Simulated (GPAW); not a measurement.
# Local fields in the dielectric function of TiO2 (C2/m)

Wanted: the dielectric function of TiO2 (C2/m), with cost.

Calculated with GPAW 26.7.0; LDA and many-body steps on it, plane waves.

### Step 1. Set-up

It takes space group C2/m (No. 12, monoclinic). Conventional cell: a = 12.307 Å, b = 3.767 Å, c = 6.616 Å, α = 90.00°, β = 106.95°, γ = 90.00°. Nearest to Ti lie 5 O at 1.78 to 2.03 Å. Ti has 6 O at 1.86 to 2.16 Å nearest. O has 3 Ti at 1.86 to 2.16 Å nearest. Nearest to O lie 3 Ti at 1.94 to 2.03 Å. Nearest to O lie 2 Ti at 1.78 to 1.87 Å. O has 3 Ti at 1.96 to 2.16 Å nearest. Farther neighbours and most contacts between anions are not listed.

As a file:

```xyz
12
Lattice="6.1536 -1.8835 0.0000 6.1536 1.8835 0.0000 -1.9283 0.0000 6.3290" Properties=species:S:1:pos:R:3 pbc="T T T"
Ti    8.5226    0.0000    4.5330
Ti   -0.1400    0.0000    4.4961
Ti    1.8562    0.0000    1.7959
Ti   10.5189    0.0000    1.8329
O     0.0047    0.0000    2.3416
O     6.4903    0.0000    4.4721
O     1.6255    0.0000    0.0298
O    10.3741    0.0000    3.9874
O     8.3943    0.0000    2.1993
O     8.7534    0.0000    6.2992
O     1.9846    0.0000    4.1297
O     3.8886    0.0000    1.8569
```

The cell and positions are those that the Materials Project relaxed with its own functionals (PBE, PBE+U or r2SCAN), kept fixed. This is not the form that TiO2 usually takes at ambient conditions.

### Step 2. Empty states on the mesh, 8×8×4 mesh, 195 bands

This step: GPAW 26.7.0; DFT, LDA, plane waves, PAW.

The sums over transitions need many empty states on a uniform mesh; this step solves for them.

File run.py:

```python
import json
import numpy as np
from gpaw.mpi import world
from gpaw import GPAW

calc = GPAW('gs.gpw').fixed_density(kpts={'size': (8, 8, 4), 'gamma': True},
    nbands=227,
    convergence={'bands': 195},
    txt='nscf.txt')
calc.write('full.gpw', mode='all')
res = {}
kpts = calc.get_ibz_k_points()
res['kpts'] = kpts
res['eigenvalues'] = [calc.get_eigenvalues(kpt=k) for k in range(len(kpts))]
res['n_electrons'] = calc.get_number_of_electrons()

if world.rank == 0:
    with open('result.json', 'w') as f:
        json.dump(res, f, default=lambda x: x.tolist())
```

The run is started by

```sh
> mpirun -n 4 gpaw python run.py
```

Numbers of over 12 decimals in the logs are rounded to 6 here.

The program printed:

```text
Diagonalizing LCAO Hamiltonian
Converting LCAO to pw mode
convergence criteria:
- Maximum integral of absolute [eigenst]ate change: 4e-08 eV^2 / valence electron
maximum number of iterations: 100

SCF iterations
|iter     |     time |      energy | eigst |  dens |
|iter:   1|  |             | +3.77 |       |
|iter:   2|  |             | +2.47 |       |
|iter:   3|  |             | +1.38 |       |
[...]
|iter:  11|  |             | -6.36 |       |
|iter:  12|  |             | -7.10 |       |
|iter:  13|  |             | -7.56c|       |
SCF steps: 13
  __  _  _
 | _ |_)|_||  |
 |__||  | ||/\| - 26.7.0

Input parameters:
  mode=PW(ecut=600.0),
  convergence={'bands': 195},
  gpts=array([40, 40, 40]),
  kpts=MonkhorstPack(size=(8, 8, 4), gamma=True),
  maxiter=100,
  nbands=227,
  occupations=Occupations(name='fermi-dirac', width=0.001, fixmagmom=False),
  parallel={},
  xc=XC(name='LDA')
# Writing to full.gpw (mode='all')
  [... matrices ...]
```

Run time: 6.8 min. Hardware: 4 MPI ranks of AMD EPYC 9R14 (Zen 4), shared host; peak memory 3.1 GiB.

Numbers from this step:

```
gap                                                           : 2.676 eV
k of the valence top                                          : 0.375, -0.25, 0.5
k of the conduction bottom                                    : 0, 0, 0
least direct gap                                              : 2.854 eV
k points computed                                             : 78
lowest point of the top converged band, above the valence top : 50.6735 eV
```

On this mesh the gap is 2.676 eV.

### Step 3. RPA response

The response function is computed on a frequency grid, with local fields up to the given cutoff.

This step: linear response, RPA, on LDA, plane waves, PAW.

File run.py:

```python
import json
import numpy as np
from gpaw.mpi import world
from gpaw.response.df import DielectricFunction

df = DielectricFunction('full.gpw',
    ecut=50,
    nbands=195,
    eta=0.2,
    frequencies={'type': 'nonlinear', 'domega0': 0.05, 'omega2': 10.0},
    intraband=False,
    txt='df.txt')
res = {'optical': {}, 'eels': []}
for d in 'xyz':
    y0, y = df.get_dielectric_function(direction=d, xc='RPA', filename=None)
    res['optical'][d] = [y0.real, y0.imag, y.real, y.imag]
res['w'] = df.get_frequencies()
for q_c in [[0.125, 0, 0], [0.25, 0, 0], [0.5, 0, 0], [0.75, 0, 0], [1.25, 0, 0]]:
    res['eels'].append(df.get_eels_spectrum(q_c=q_c, xc='RPA', filename=None))

if world.rank == 0:
    with open('result.json', 'w') as f:
        json.dump(res, f, default=lambda x: x.tolist())
```

The run is started by

```sh
> mpirun -n 4 gpaw python run.py
```

The program printed:

```text
Using integrator: PointIntegrator
NonLinearFrequencyDescriptor(from 0.000 to 108.559 eV, 396 points)
Nonperiodic BCs:  [False False False]
Using integrator: PointIntegrator
NonLinearFrequencyDescriptor(from 0.000 to 108.559 eV, 396 points)
Nonperiodic BCs:  [False False False]

Calculating chi0 body with:
    Ground state adapter containing:
    Number of spins: 1
    Number of kpoints: 256
    Number of irreducible kpoints: 78
    Number of completely occupied states: 48
    Number of partially occupied states: 48
    Occupied states memory: 46.875 M / cpu

    Linear response parametrization:
    q_c: [0.0, 0.0, 0.0]
    Number of frequency points: 396
    Planewave cutoff: 50.0
    Number of bands: 195
    Number of planewaves: 123
    Broadening (eta): 0.2
    comm.size: 4
    kncomm.size: 4
    blockcomm.size: 1

    Memory estimate of potentially large arrays:
        chi0_wGG: 91.416687 M / cpu
Integrating chi0 body.

Symmetries of q_c:
    Direct symmetries (Uq -> q): 4
    Indirect symmetries (TUq -> q): 0
In total 4 allowed symmetries.

  [... matrices ...]
78 groups of equivalent kpoints. 69.53125% reduction.

Integral kind: spectral function

Calculating chi0 optical extensions with:
    Ground state adapter containing:
    Number of spins: 1
    Number of kpoints: 256
    Number of irreducible kpoints: 78
    Number of completely occupied states: 48
    Number of partially occupied states: 48
    Occupied states memory: 46.875 M / cpu

    Linear response parametrization:
    Number of frequency points: 396
    Planewave cutoff: 50.0
    Number of bands: 195
    Number of planewaves: 123
    Broadening (eta): 0.2
Integrating chi0 head and wings.

Symmetries of q_c:
    Direct symmetries (Uq -> q): 4
    Indirect symmetries (TUq -> q): 0
In total 4 allowed symmetries.

  [... matrices ...]
78 groups of equivalent kpoints. 69.53125% reduction.

Integral kind: spectral function wings

Calculating chi0 body with:
    Ground state adapter containing:
    Number of spins: 1
    Number of kpoints: 256
    Number of irreducible kpoints: 78
    Number of completely occupied states: 48
    Number of partially occupied states: 48
    Occupied states memory: 46.875 M / cpu

    Linear response parametrization:
    q_c: [0.125, 0.0, 0.0]
    Number of frequency points: 396
    Planewave cutoff: 50.0
    Number of bands: 195
    Number of planewaves: 115
    Broadening (eta): 0.2
    comm.size: 4
    kncomm.size: 4
    blockcomm.size: 1

    Memory estimate of potentially large arrays:
        chi0_wGG: 79.911804 M / cpu
Integrating chi0 body.

Symmetries of q_c:
    Direct symmetries (Uq -> q): 1
    Indirect symmetries (TUq -> q): 0
In total 1 allowed symmetries.

  [... matrices ...]
256 groups of equivalent kpoints. 0.0% reduction.

Integral kind: spectral function

[... 4 further calls ...]
```

The job ended after 17 min (4 MPI ranks; peak memory 3.3 GiB).

This step gave:

| Property | Result |
| --- | --- |
| ε at zero frequency | 5.659 |
| the same without local fields | 5.981 |

The static value is 5.66.

The ε₂ has structure finer than the step of the table below, so its rows give means over 2 eV, whole bins alone (the curve runs from 0 to 39.8 eV). Peaks (eV: height): xx, no local fields 4.0: 6.88, 7.4: 6.42, 35.4: 1.86; xx, local fields 4.0: 6.47, 7.4: 5.80; yy, no local fields 4.6: 6.58, 35.4: 1.69; yy, local fields 4.6: 6.59; zz, no local fields 4.2: 10.6.

RPA, broadening 0.2 eV. Table of ε₂ by photon energy; means over each step:

```tsv
photon energy (eV)	xx, no local fields	xx, local fields	yy, no local fields	yy, local fields	zz, no local fields	zz, local fields
2	0.400	0.363	0.590	0.548	0.430	0.307
4	5.57	5.26	5.91	5.74	7.22	5.89
6	4.87	4.56	4.80	4.83	4.70	5.26
8	4.67	4.53	3.81	3.74	4.34	4.39
10	1.59	1.60	1.61	1.52	1.50	1.64
12	0.920	0.820	1.03	0.908	0.881	0.851
14	0.998	0.924	0.964	0.857	1.08	1.02
16	1.07	0.915	1.02	0.857	1.03	0.853
18	1.23	0.963	1.28	1.03	1.27	0.910
20	1.30	1.03	1.43	1.05	1.34	0.967
22	0.982	0.887	0.944	0.918	1.00	0.868
24	0.753	0.703	0.768	0.707	0.729	0.672
26	0.569	0.570	0.636	0.604	0.529	0.531
28	0.459	0.463	0.494	0.482	0.411	0.426
30	0.399	0.404	0.391	0.352	0.364	0.365
32	0.373	0.358	0.362	0.340	0.364	0.351
34	0.520	0.340	0.493	0.270	0.522	0.313
36	1.53	0.423	1.48	0.342	1.45	0.381
38	0.849	0.517	0.891	0.471	0.838	0.480
```

The loss function has structure finer than the step of the table below, so its rows give means over 2 eV, whole bins alone (the curve runs from 0 to 39.8 eV). Peaks (eV: height): xx 11.2: 1.28, 24.8: 0.793; yy 11.2: 0.921, 22.4: 0.858; zz 11.4: 1.16, 24.6: 0.849.

Optical limit, local fields. Table of loss function by energy loss; means over each step:

```tsv
energy loss (eV)	xx	yy	zz
2	0.00696	0.00871	0.00579
4	0.0825	0.0840	0.0593
6	0.168	0.187	0.176
8	0.217	0.265	0.222
10	0.644	0.675	0.596
12	0.853	0.808	0.888
14	0.558	0.578	0.650
16	0.531	0.456	0.603
18	0.497	0.490	0.528
20	0.560	0.532	0.624
22	0.744	0.765	0.721
24	0.757	0.738	0.822
26	0.735	0.768	0.746
28	0.644	0.734	0.639
30	0.532	0.519	0.495
32	0.422	0.432	0.424
34	0.352	0.313	0.339
36	0.347	0.287	0.339
38	0.413	0.349	0.396
```

The -Im 1/eps(q) has structure finer than the step of the table below, so its rows give means over 2 eV, whole bins alone (the curve runs from 0 to 39.8 eV). Peaks (eV: height): q = 0.219 1/A 11.6: 0.935, 22.6: 0.839; q = 0.438 1/A 11.2: 0.820, 27.2: 0.790; q = 0.876 1/A 11.8: 0.608, 13.8: 0.633, 22.4: 0.633, 28.4: 0.644; q = 1.313 1/A 13.8: 0.513, 27.2: 0.485, 37.6: 0.394; q = 2.189 1/A 13.8: 0.187, 23.4: 0.265, 30.0: 0.282.

RPA, local fields; q along the first reciprocal vector. Table of -Im 1/eps(q) by energy loss; means over each step:

```tsv
energy loss (eV)	q = 0.219 1/A	q = 0.438 1/A	q = 0.876 1/A	q = 1.313 1/A	q = 2.189 1/A
2	0.00789	0.00733	0.00575	0.00377	0.00172
4	0.0754	0.0703	0.0553	0.0372	0.0207
6	0.173	0.167	0.135	0.106	0.0524
8	0.231	0.213	0.186	0.145	0.0675
10	0.574	0.495	0.309	0.192	0.0640
12	0.850	0.764	0.528	0.310	0.0863
14	0.634	0.613	0.534	0.401	0.146
16	0.491	0.455	0.376	0.258	0.0971
18	0.506	0.464	0.370	0.277	0.127
20	0.548	0.528	0.436	0.348	0.209
22	0.762	0.715	0.607	0.459	0.239
24	0.749	0.703	0.558	0.458	0.244
26	0.765	0.724	0.576	0.449	0.230
28	0.756	0.739	0.634	0.478	0.270
30	0.554	0.566	0.550	0.472	0.277
32	0.452	0.466	0.465	0.415	0.263
34	0.329	0.348	0.371	0.356	0.240
36	0.303	0.331	0.349	0.339	0.223
38	0.366	0.394	0.394	0.376	0.245
```

### Step 4. ALDA response

This step: linear response, ALDA, on LDA, plane waves, PAW.

Changes to run.py since step 3:

```diff
@@ -14,7 +14,7 @@
 for d in 'xyz':
-    y0, y = df.get_dielectric_function(direction=d, xc='RPA', filename=None)
+    y0, y = df.get_dielectric_function(direction=d, xc='ALDA', filename=None)
     res['optical'][d] = [y0.real, y0.imag, y.real, y.imag]
 res['w'] = df.get_frequencies()
-for q_c in [[0.125, 0, 0], [0.25, 0, 0], [0.5, 0, 0], [0.75, 0, 0], [1.25, 0, 0]]:
-    res['eels'].append(df.get_eels_spectrum(q_c=q_c, xc='RPA', filename=None))
+for q_c in [[0.5, 0, 0]]:
+    res['eels'].append(df.get_eels_spectrum(q_c=q_c, xc='ALDA', filename=None))
```

The run is started by

```sh
> mpirun -n 4 gpaw python run.py
```

The program printed:

```text
Using integrator: PointIntegrator
NonLinearFrequencyDescriptor(from 0.000 to 108.559 eV, 396 points)
Nonperiodic BCs:  [False False False]
Using integrator: PointIntegrator
NonLinearFrequencyDescriptor(from 0.000 to 108.559 eV, 396 points)
Nonperiodic BCs:  [False False False]

Calculating chi0 body with:
    Ground state adapter containing:
    Number of spins: 1
    Number of kpoints: 256
    Number of irreducible kpoints: 78
    Number of completely occupied states: 48
    Number of partially occupied states: 48
    Occupied states memory: 46.875 M / cpu

    Linear response parametrization:
    q_c: [0.0, 0.0, 0.0]
    Number of frequency points: 396
    Planewave cutoff: 50.0
    Number of bands: 195
    Number of planewaves: 123
    Broadening (eta): 0.2
    comm.size: 4
    kncomm.size: 4
    blockcomm.size: 1

    Memory estimate of potentially large arrays:
        chi0_wGG: 91.416687 M / cpu
Integrating chi0 body.

Symmetries of q_c:
    Direct symmetries (Uq -> q): 4
    Indirect symmetries (TUq -> q): 0
In total 4 allowed symmetries.

  [... matrices ...]
78 groups of equivalent kpoints. 69.53125% reduction.

Integral kind: spectral function

Calculating chi0 optical extensions with:
    Ground state adapter containing:
    Number of spins: 1
    Number of kpoints: 256
    Number of irreducible kpoints: 78
    Number of completely occupied states: 48
    Number of partially occupied states: 48
    Occupied states memory: 46.875 M / cpu

    Linear response parametrization:
    Number of frequency points: 396
    Planewave cutoff: 50.0
    Number of bands: 195
    Number of planewaves: 123
    Broadening (eta): 0.2
Integrating chi0 head and wings.

Symmetries of q_c:
    Direct symmetries (Uq -> q): 4
    Indirect symmetries (TUq -> q): 0
[...]
In total: 0.999826 of the surface norm square is covered on average
      In total: 0.999826 of the surface norm square could be covered on average

[...]
(4,-2)  0.00000000  0.00000000  yes
      (4,-1)  0.00000000  0.00000000  yes
[...]
[... further lines of this kind ...]
[...]
Calculating ALDA kernel
Calculating f(G)
    Calculating PAW corrections

[...]
Calculating ALDA kernel
Calculating f(G)
    Calculating PAW corrections

[...]
[... matrices ...]

Calculating chi0 body with:
    Ground state adapter containing:
    Number of spins: 1
    Number of kpoints: 256
    Number of irreducible kpoints: 78
    Number of completely occupied states: 48
    Number of partially occupied states: 48
    Occupied states memory: 46.875 M / cpu

    Linear response parametrization:
    q_c: [0.5, 0.0, 0.0]
    Number of frequency points: 396
    Planewave cutoff: 50.0
    Number of bands: 195
    Number of planewaves: 118
    Broadening (eta): 0.2
    comm.size: 4
    kncomm.size: 4
    blockcomm.size: 1

    Memory estimate of potentially large arrays:
        chi0_wGG: 84.135498046875 M / cpu
Integrating chi0 body.

Symmetries of q_c:
    Direct symmetries (Uq -> q): 2
    Indirect symmetries (TUq -> q): 0
In total 2 allowed symmetries.

  [... matrices ...]
132 groups of equivalent kpoints. 48.4375% reduction.

Integral kind: spectral function

Calculating ALDA kernel
Calculating f(G)
    Calculating PAW corrections

[...]
RSHE of atom 2
      (l,m)   max weight  avg weight  included
      In total: 0.999826 of the surface norm square is covered on average
      In total: 0.999826 of the surface norm square could be covered on average

    RSHE of atom 3
      (l,m)   max weight  avg weight  included
      In total: 0.999935 of the surface norm square is covered on average
      In total: 0.999935 of the surface norm square could be covered on average

[... further lines of this kind ...]
[... further lines of this kind ...]
[... further lines of this kind ...]
[... further lines of this kind ...]
```

Elapsed: 4.6 min, on 4 MPI ranks; peak memory 3.3 GiB; 18 min of CPU time.

This step gave:

```
ε at zero frequency           : 5.746
the same without local fields : 5.981
```

The static value is 5.75.

The ε₂ has structure finer than the step of the table below, so its rows give means over 1 eV, whole bins alone (the curve runs from 0 to 39.8 eV). Peaks (eV: height): xx, no local fields 4.0: 6.88, 7.4: 6.42, 35.4: 1.86; xx, local fields 4.0: 6.65, 7.4: 6.05; yy, no local fields 4.6: 6.58, 35.4: 1.69; yy, local fields 4.6: 6.61; zz, no local fields 4.2: 10.6.

ALDA, broadening 0.2 eV. ε₂ against photon energy; means over each step:

```tsv
photon energy (eV)	xx, no local fields	xx, local fields	yy, no local fields	yy, local fields	zz, no local fields	zz, local fields
1	0.0833	0.0793	0.0950	0.0926	0.0963	0.0785
2	0.276	0.261	0.351	0.339	0.313	0.241
3	2.26	2.09	3.09	2.94	2.38	1.54
4	6.49	6.24	6.29	6.18	9.11	6.66
5	5.38	5.40	5.95	6.06	5.64	7.43
6	4.44	4.19	4.55	4.64	4.66	4.97
7	5.85	5.31	4.48	4.44	5.16	5.04
8	4.74	4.74	3.96	3.87	4.55	4.66
9	2.70	2.76	2.58	2.55	2.55	2.68
10	1.54	1.56	1.50	1.46	1.41	1.59
11	0.888	0.840	1.17	1.09	0.993	1.02
12	0.992	0.872	1.02	0.898	0.819	0.811
13	0.908	0.877	0.959	0.824	1.06	1.03
14	0.997	0.927	0.983	0.848	1.06	0.988
15	1.07	0.971	0.921	0.794	1.02	0.911
16	1.05	0.955	1.01	0.877	0.989	0.842
17	1.12	0.972	1.16	1.03	1.16	0.922
18	1.22	1.05	1.30	1.14	1.24	0.974
19	1.34	1.14	1.34	1.12	1.48	1.13
20	1.33	1.18	1.51	1.23	1.34	1.06
21	1.17	1.09	1.25	1.19	1.13	0.962
22	0.971	0.927	0.926	0.941	1.02	0.943
23	0.834	0.807	0.777	0.752	0.856	0.818
24	0.766	0.752	0.780	0.769	0.735	0.707
25	0.628	0.659	0.708	0.703	0.599	0.598
26	0.565	0.577	0.630	0.611	0.529	0.547
27	0.527	0.551	0.577	0.550	0.464	0.501
28	0.454	0.475	0.495	0.478	0.405	0.427
29	0.422	0.444	0.409	0.383	0.388	0.398
30	0.401	0.416	0.391	0.356	0.361	0.369
31	0.366	0.369	0.382	0.350	0.357	0.357
32	0.375	0.371	0.359	0.341	0.366	0.362
33	0.383	0.375	0.346	0.321	0.358	0.352
34	0.420	0.373	0.380	0.300	0.415	0.345
35	1.25	0.473	1.21	0.396	1.19	0.456
36	1.59	0.614	1.51	0.543	1.47	0.545
37	1.10	0.740	1.16	0.674	1.28	0.630
38	0.861	0.716	0.872	0.693	0.807	0.700
39	0.693	0.805	0.763	0.782	0.600	0.662
```

(Continued in part 2 of 2.)

[Paths, hosts, dates, memory and timing lines, banners, echoed tables and standing remarks are left out of the program output.]

[Logs are printed without paths, hosts, clocks, repeated set-up lines and the standing remarks that a program may print on its own settings, such as how far it seeks lower states.]

[Runs of the session that timed out or met a known fault of the program may be left out.]

[Hosts, paths, dates, database ids (printed as entryN), source tags and the programs' standing remarks are cut or masked in the printed files.]
